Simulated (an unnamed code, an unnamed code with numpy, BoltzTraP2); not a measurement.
## Strain and the band edges of Ca2Ge

Wanted: volume and shear deformation potentials of Ca2Ge, with elastic constants from the same runs. The cell was relaxed beforehand at this level; its volume lies 7.1 % under that of the starting entry.

Program: the unnamed code. Level of theory: DFT LDA, scalar-relativistic, plane waves, PAW. Results are calculated unless marked as measured.

Report form: the programs' logs are mostly left out.

## 1. Set-up

The structure is cubic, space group Fm-3m (No. 225). Conventional cell: a = 7.013 Å, b = 7.013 Å, c = 7.013 Å, α = 90.00°, β = 90.00°, γ = 90.00°. Nearest to Ca lie 4 Ge at 3.04 Å. Ge has 8 Ca at 3.04 Å nearest. Farther neighbours are not listed.

Coordinates:

```cif
data_structure
_symmetry_space_group_name_H-M 'P 1'
_symmetry_Int_Tables_number 1
_cell_length_a 4.9587
_cell_length_b 4.9587
_cell_length_c 4.9587
_cell_angle_alpha 60.000
_cell_angle_beta 60.000
_cell_angle_gamma 60.000
_cell_volume 86.21
loop_
_atom_site_label
_atom_site_type_symbol
_atom_site_fract_x
_atom_site_fract_y
_atom_site_fract_z
_atom_site_occupancy
Ca1 Ca 0.75000 0.75000 0.75000 1
Ca2 Ca 0.25000 0.25000 0.25000 1
Ge3 Ge 0.00000 0.00000 0.00000 1
```

## 2. Tighter thresholds

The runs that follow take small differences, which need a base closer to rest than an ordinary relaxation gives.

Input file input.yaml:

```yaml
crystal:
  lattice:
    - [0.0, 3.5063145891, 3.5063145891]
    - [3.5063145891, 0.0, 3.5063145891]
    - [3.5063145891, 3.5063145891, 0.0]
  atoms:
    - { symbol: Ca, position: [0.75, 0.75, 0.75] }
    - { symbol: Ca, position: [0.25, 0.25, 0.25] }
    - { symbol: Ge, position: [0.0, 0.0, 0.0] }
kpoints:
  mp_grid: { grid: [8, 8, 8] }
hamiltonian:
  xc: lda
scf:
  occupations: { method: fixed }
output:
  forces: true
  stress: true
  eigenvalues: true
relax:
  adjacent_minimum: "off"
  f_tol: 0.001
  max_steps: 60
  cell: { stress_tol: 0.01 }
```

On the command line:

```bash
$ dft run input.yaml --threads 2 --pin off --max-ram 5120MiB --backend cpu --events-out ev --progress --plain --runs-dir out
```

Run time: 2.7 s. Hardware: 2 threads of Arm Neoverse V2, shared host; peak memory 0.36 GiB.

Little changed from the start: no atom moved by 0.005 Å and no cell edge by 0.1 %.

Numbers from this step:

- free energy: -7762.9064 eV
- pressure: -0.007859 GPa
- energy per atom: -2587.6355 eV
- volume per atom: 28.74 Å³
- VBM k: 0, -0.5, -0.5
- CBM k: 0, -0.5, -0.5
- gap on the ground-state mesh: 0.4502 eV
- direct gap on the ground-state mesh: 0.4502 eV

## 3. Effective masses

Central differences along 13 directions give the curvature at each extremum. Two step lengths are used, which the caption names.

input.yaml, the sections that differ from step 2:

```yaml
scf:
  occupations: { method: gaussian, width: 0.01 }
  n_extra_bands: 9
output:
  eigenvalues: true
  eigenstates:
    kpoints:
      - [0.0, -0.5, -0.5]
      - [0.0, -0.495535622, -0.495535622]
      - [0.004464378, -0.5, -0.495535622]
      - [0.004464378, -0.495535622, -0.5]
      - [0.003156792, -0.496843208, -0.493686416]
      - [-0.003156792, -0.496843208, -0.5]
      - [0.003156792, -0.493686416, -0.496843208]
      - [-0.003156792, -0.5, -0.496843208]
      [... 151 more points cut here ...]
checkpoint:
  read: start.run
  write: ck
  compress: false
  write_wavefunctions: false
  write_every: 100000
# crystal, kpoints, hamiltonian: as in step 2
# relax: removed
```

It took 5.6 s on 2 threads; peak memory 0.41 GiB; 11 s of CPU time.

Numbers from this step:

| Property | Result |
| --- | --- |
| gap | 0.4502 eV |
| least direct gap at the extrema | 0.4502 eV |

Principal masses from central differences at 0.008 and 0.03 1/Å; none where several bands meet, where no mass tensor could be fitted or where the gap at the point is too small for a parabola. Band extrema:

| band | point | k1 | k2 | k3 | valleys in the zone | degeneracy | E - E_VBM (eV) | direct gap there (eV) | m1 (m_e) | m2 (m_e) | m3 (m_e) | DOS mass of one valley (m_e) | conductivity mass (m_e) | non-parabolicity (1/eV) |
| --- | --- | --- | --- | --- | --- | --- | --- | --- | --- | --- | --- | --- | --- | --- |
| conduction | X | 0 | -0.5 | -0.5 | 3 | 1 | 0.4502 | 0.4502 | 0.341 | 0.341 | 0.497 | 0.387 | 0.381 | - |
| conduction | Γ | 0 | 0 | 0 | 1 | 1 | 1.405 | 1.938 | 0.184 | 0.184 | 0.184 | 0.184 | 0.184 | - |
| valence | X | 0 | -0.5 | -0.5 | 3 | 2 | 0 | 0.4502 | - | - | - | - | - | - |

The refined gap is 0.450 eV, within a few meV of the value on the ground-state mesh.

## 4. Strained cell: uniform, +0.5 %

Uniform scaling of the cell gives the volume potentials and the stiffness against it.

The cell differs from the one that the last finished run ended in (a 4.959 → 4.983 Å, b 4.959 → 4.983 Å, c 4.959 → 4.983 Å).

Input file input.yaml:

```yaml
crystal:
  lattice:
    - [0.0, 3.523846162, 3.523846162]
    - [3.523846162, 0.0, 3.523846162]
    - [3.523846162, 3.523846162, 0.0]
  atoms:
    - { symbol: Ca, position: [0.75, 0.75, 0.75] }
    - { symbol: Ca, position: [0.25, 0.25, 0.25] }
    - { symbol: Ge, position: [0.0, 0.0, 0.0] }
kpoints:
  mp_grid: { grid: [8, 8, 8] }
hamiltonian:
  xc: lda
scf:
  occupations: { method: gaussian, width: 0.01 }
  n_extra_bands: 7
output:
  forces: true
  stress: true
  eigenvalues: true
  eigenstates:
    kpoints:
      - [0.0, 0.5, 0.5]
      - [0.5, 0.0, 0.5]
      - [0.5, 0.5, 0.0]
      - [0.0, 0.5, 0.5]
      - [0.5, 0.0, 0.5]
      - [0.5, 0.5, 0.0]
  write_potential: true
  volumetric_format: npy
```

Elapsed: 1.9 s, on 2 threads; peak memory 0.35 GiB; 3.6 s of CPU time.

From the run's Fermi level; bands 1 to 17 are filled. Levels at the listed points:

```csv
k1,k2,k3,band 15 (eV),band 16 (eV),band 17 (eV),band 18 (eV),band 19 (eV),band 20 (eV)
0,0.5,0.5,-2.316,-0.236,-0.236,0.2358,1.454,2.227
0.5,0,0.5,-2.316,-0.236,-0.236,0.2358,1.454,2.227
0.5,0.5,0,-2.316,-0.236,-0.236,0.2358,1.454,2.227
0,0.5,0.5,-2.316,-0.236,-0.236,0.2358,1.454,2.227
0.5,0,0.5,-2.316,-0.236,-0.236,0.2358,1.454,2.227
0.5,0.5,0,-2.316,-0.236,-0.236,0.2358,1.454,2.227
```

The pressure is -0.60 GPa.

The run ends at a pressure of -0.60 GPa.

## 5. Strained cell: uniform, -0.5 %

The same strain reversed: the difference of the two runs gives the linear term.

The cell differs from the one that the last finished run ended in (a 4.983 → 4.934 Å, b 4.983 → 4.934 Å, c 4.983 → 4.934 Å).

Changes to input.yaml since step 4:

```diff
@@ -2,5 +2,5 @@
   lattice:
-    - [0.0, 3.523846162, 3.523846162]
-    - [3.523846162, 0.0, 3.523846162]
-    - [3.523846162, 3.523846162, 0.0]
+    - [0.0, 3.4887830162, 3.4887830162]
+    - [3.4887830162, 0.0, 3.4887830162]
+    - [3.4887830162, 3.4887830162, 0.0]
   atoms:
```

Wall time 1.9 s (2 threads); peak memory 0.35 GiB.

From the run's Fermi level; bands 1 to 17 are filled. Levels at the listed points:

```
 k1   k2   k3  band 15 (eV)  band 16 (eV)  band 17 (eV)  band 18 (eV)  band 19 (eV)  band 20 (eV)
  0  0.5  0.5        -2.344       -0.2139       -0.2139        0.2138         1.495         2.248
0.5    0  0.5        -2.344       -0.2139       -0.2139        0.2138         1.495         2.248
0.5  0.5    0        -2.344       -0.2139       -0.2139        0.2138         1.495         2.248
  0  0.5  0.5        -2.344       -0.2139       -0.2139        0.2138         1.495         2.248
0.5    0  0.5        -2.344       -0.2139       -0.2139        0.2138         1.495         2.248
0.5  0.5    0        -2.344       -0.2139       -0.2139        0.2138         1.495         2.248
```

The pressure is 0.63 GPa.

The run ends at a pressure of 0.63 GPa.

## 6. Strained cell: along z, +0.5 %

A stretch along z lowers the symmetry: it can split degenerate edges and shift valleys on the z axis against those on x and y.

The cell differs from the one that the last finished run ended in (a 4.934 → 4.971 Å, b 4.934 → 4.971 Å, c 4.934 → 4.959 Å).

Changes to input.yaml since step 5:

```diff
@@ -2,5 +2,5 @@
   lattice:
-    - [0.0, 3.4887830162, 3.4887830162]
-    - [3.4887830162, 0.0, 3.4887830162]
-    - [3.4887830162, 3.4887830162, 0.0]
+    - [0.0, 3.5063145891, 3.523846162]
+    - [3.5063145891, 0.0, 3.523846162]
+    - [3.5063145891, 3.5063145891, 0.0]
   atoms:
```

It took 3.4 s on 2 threads; peak memory 0.38 GiB.

From the run's Fermi level; bands 1 to 17 are filled. Levels at the listed points:

| k1 | k2 | k3 | band 15 (eV) | band 16 (eV) | band 17 (eV) | band 18 (eV) | band 19 (eV) | band 20 (eV) |
| --- | --- | --- | --- | --- | --- | --- | --- | --- |
| 0 | 0.5 | 0.5 | -2.321 | -0.2427 | -0.235 | 0.2297 | 1.454 | 2.237 |
| 0.5 | 0 | 0.5 | -2.321 | -0.2427 | -0.235 | 0.2297 | 1.454 | 2.237 |
| 0.5 | 0.5 | 0 | -2.343 | -0.2178 | -0.2178 | 0.2177 | 1.486 | 2.219 |
| 0 | 0.5 | 0.5 | -2.321 | -0.2427 | -0.235 | 0.2297 | 1.454 | 2.237 |
| 0.5 | 0 | 0.5 | -2.321 | -0.2427 | -0.235 | 0.2297 | 1.454 | 2.237 |
| 0.5 | 0.5 | 0 | -2.343 | -0.2178 | -0.2178 | 0.2177 | 1.486 | 2.219 |

At this level the gap is 0.44 eV on the k-mesh of the self-consistent run, which can miss the band edges.

## 7. Strained cell: along z, -0.5 %

The cell differs from the one that the last finished run ended in (a 4.971 → 4.946 Å, b 4.971 → 4.946 Å, γ 59.8 → 60.2°).

Changes to input.yaml since step 6:

```diff
@@ -2,4 +2,4 @@
   lattice:
-    - [0.0, 3.5063145891, 3.523846162]
-    - [3.5063145891, 0.0, 3.523846162]
+    - [0.0, 3.5063145891, 3.4887830162]
+    - [3.5063145891, 0.0, 3.4887830162]
     - [3.5063145891, 3.5063145891, 0.0]
```

Run time: 3.2 s. Hardware: 2 threads; peak memory 0.38 GiB.

From the run's Fermi level; bands 1 to 17 are filled. Levels at the listed points:

| k1 | k2 | k3 | band 15 (eV) | band 16 (eV) | band 17 (eV) | band 18 (eV) | band 19 (eV) | band 20 (eV) |
| --- | --- | --- | --- | --- | --- | --- | --- | --- |
| 0 | 0.5 | 0.5 | -2.345 | -0.2215 | -0.2139 | 0.2139 | 1.489 | 2.231 |
| 0.5 | 0 | 0.5 | -2.345 | -0.2215 | -0.2139 | 0.2139 | 1.489 | 2.231 |
| 0.5 | 0.5 | 0 | -2.323 | -0.2389 | -0.2389 | 0.2262 | 1.457 | 2.251 |
| 0 | 0.5 | 0.5 | -2.345 | -0.2215 | -0.2139 | 0.2139 | 1.489 | 2.231 |
| 0.5 | 0 | 0.5 | -2.345 | -0.2215 | -0.2139 | 0.2139 | 1.489 | 2.231 |
| 0.5 | 0.5 | 0 | -2.323 | -0.2389 | -0.2389 | 0.2262 | 1.457 | 2.251 |

The run ends at a pressure of 0.20 GPa.

## 8. Strained cell: shear along [111], +0.5 %

A shear along [111] gives the trigonal potential and C44. The ions follow it, since the sublattices can shift against each other.

The cell differs from the one that the last finished run ended in (a 4.946 → 4.984 Å, b 4.946 → 4.984 Å, c 4.959 → 4.984 Å, α 59.9 → 59.3°, β 59.9 → 59.3°, γ 60.2 → 59.3°).

input.yaml, the sections that differ from step 7:

```yaml
crystal:
  lattice:
    - [0.0350631459, 3.523846162, 3.523846162]
    - [3.523846162, 0.0350631459, 3.523846162]
    - [3.523846162, 3.523846162, 0.0350631459]
  atoms:
    - { symbol: Ca, position: [0.75, 0.75, 0.75] }
    - { symbol: Ca, position: [0.25, 0.25, 0.25] }
    - { symbol: Ge, position: [0.0, 0.0, 0.0] }
relax:
  adjacent_minimum: "off"
  f_tol: 0.002
  max_steps: 30
# kpoints, hamiltonian, scf, output: as in step 7
```

It took 9.6 s on 2 threads; peak memory 0.41 GiB; 19 s of CPU time.

From the run's Fermi level; bands 1 to 17 are filled. Levels at the listed points:

```csv
k1,k2,k3,band 15 (eV),band 16 (eV),band 17 (eV),band 18 (eV),band 19 (eV),band 20 (eV)
0,0.5,0.5,-2.343,-0.2661,-0.2112,0.2112,1.461,2.225
0.5,0,0.5,-2.343,-0.2661,-0.2112,0.2112,1.461,2.225
0.5,0.5,0,-2.343,-0.2661,-0.2112,0.2112,1.461,2.225
0,0.5,0.5,-2.343,-0.2661,-0.2112,0.2112,1.461,2.225
0.5,0,0.5,-2.343,-0.2661,-0.2112,0.2112,1.461,2.225
0.5,0.5,0,-2.343,-0.2661,-0.2112,0.2112,1.461,2.225
```

## 9. Strained cell: shear along [111], -0.5 %

The cell differs from the one that the last finished run ended in (a 4.984 → 4.934 Å, b 4.984 → 4.934 Å, c 4.984 → 4.934 Å, α 59.3 → 60.7°, β 59.3 → 60.7°, γ 59.3 → 60.7°).

Changes to input.yaml since step 8:

```diff
@@ -2,5 +2,5 @@
   lattice:
-    - [0.0350631459, 3.523846162, 3.523846162]
-    - [3.523846162, 0.0350631459, 3.523846162]
-    - [3.523846162, 3.523846162, 0.0350631459]
+    - [-0.0350631459, 3.4887830162, 3.4887830162]
+    - [3.4887830162, -0.0350631459, 3.4887830162]
+    - [3.4887830162, 3.4887830162, -0.0350631459]
   atoms:
```

Wall time 9.4 s (2 threads); peak memory 0.41 GiB.

From the run's Fermi level; bands 1 to 17 are filled. Levels at the listed points:

| k1 | k2 | k3 | band 15 (eV) | band 16 (eV) | band 17 (eV) | band 18 (eV) | band 19 (eV) | band 20 (eV) |
| --- | --- | --- | --- | --- | --- | --- | --- | --- |
| 0 | 0.5 | 0.5 | -2.344 | -0.2674 | -0.2108 | 0.2108 | 1.461 | 2.224 |
| 0.5 | 0 | 0.5 | -2.344 | -0.2674 | -0.2108 | 0.2108 | 1.461 | 2.224 |
| 0.5 | 0.5 | 0 | -2.344 | -0.2674 | -0.2108 | 0.2108 | 1.461 | 2.224 |
| 0 | 0.5 | 0.5 | -2.344 | -0.2674 | -0.2108 | 0.2108 | 1.461 | 2.224 |
| 0.5 | 0 | 0.5 | -2.344 | -0.2674 | -0.2108 | 0.2108 | 1.461 | 2.224 |
| 0.5 | 0.5 | 0 | -2.344 | -0.2674 | -0.2108 | 0.2108 | 1.461 | 2.224 |

## 10. Deformation potentials

Levels of different cells share no zero. Differences between bands need none; single edges are taken against the potential at the nuclei and a deep semicore band.

This step: DFT LDA, scalar-relativistic, plane waves, PAW (unnamed code with numpy post-processing).

Numbers from this step:

| Property | Result |
| --- | --- |
| bulk modulus | 40.9 GPa |
| conduction volume potential | 3.738 eV, from the deepest semicore band |
| valence volume potential | 2.267 eV, from the deepest semicore band |
| C11 | 87.7 GPa |
| C12 | 17.5 GPa |
| C44 | 21.5 GPa |
| Ξu of the X valleys | -2.433 eV, Herring-Vogt Xi_u of that conduction valley |
| volume deformation potential of the gap | 1.471 eV, dE_gap/dlnV |
| pressure coefficient of the gap | -35.9 meV/GPa |

Central differences at +-0.005; hydro per unit volume strain; trig: xy = yz = xz; mean over a degenerate set; potential at the nuclei: smooth potential under a Gaussian of 0.2 Å, mean over atoms; neither reference gives absolute potentials. Deformation, by row:

```
strain        band  point  kx (Å⁻¹)  ky (Å⁻¹)  kz (Å⁻¹)  dE/d(strain), from the electrostatic potential at the nuclei (eV)  the same from the deepest semicore band (eV)  lowest branch less the mean (eV)  highest branch less the mean (eV)
 hydro  conduction      X    -0.896         0         0                                                              3.557                                         3.738                                 -                                  -
 hydro     valence      X    -0.896         0         0                                                              2.086                                         2.267                                 0                                  0
    zz  conduction      X    -0.896         0         0                                                              4.362                                         4.548                                 -                                  -
    zz  conduction      X         0         0    -0.896                                                              1.929                                         2.115                                 -                                  -
    zz     valence      X    -0.896         0         0                                                              0.675                                         0.861                            -0.767                              0.767
    zz     valence      X         0         0    -0.896                                                               4.89                                         5.076                                 0                                  0
  trig  conduction      X    -0.896         0         0                                                             -0.006                                        -0.004                                 -                                  -
  trig     valence      X    -0.896         0         0                                                             -0.007                                        -0.005                            -5.571                              5.571
```

One per cent more volume, by uniform scaling, moves the gap of 0.45 eV by +15 meV.

## 11. Summary of results

| Item | Value |
| --- | --- |
| bulk modulus | 40.9 GPa |
| conduction volume potential | 3.738 eV, from the deepest semicore band |
| valence volume potential | 2.267 eV, from the deepest semicore band |
| C11 | 87.7 GPa |
| C12 | 17.5 GPa |
| C44 | 21.5 GPa |
| Ξu of the X valleys | -2.433 eV, Herring-Vogt Xi_u of that conduction valley |
| volume deformation potential of the gap | 1.471 eV, dE_gap/dlnV |
| pressure coefficient of the gap | -35.9 meV/GPa |

What this shows: The gap changes by 1.47 eV per unit of uniform volume strain, and by -36 meV per GPa of hydrostatic pressure. Uniform shrinking of the cell narrows the gap. A stretch along a cube axis splits the equivalent conduction valleys, which repopulates them and changes the conductivity mass. Differences between bands need no reference. Shifts of a single edge depend on the reference, and neither one used here is absolute. Spin–orbit coupling is left out, which can shift and split bands of the heavier elements.

[Launcher and loader lines and one remark on files are left out of these logs.]

[Logs are printed without paths, hosts, clocks, repeated set-up lines and the standing remarks that a program may print on its own settings, such as how far it seeks lower states.]

[Hosts, paths, dates, database ids (printed as entryN), source tags and the programs' standing remarks are cut or masked in the printed files.]
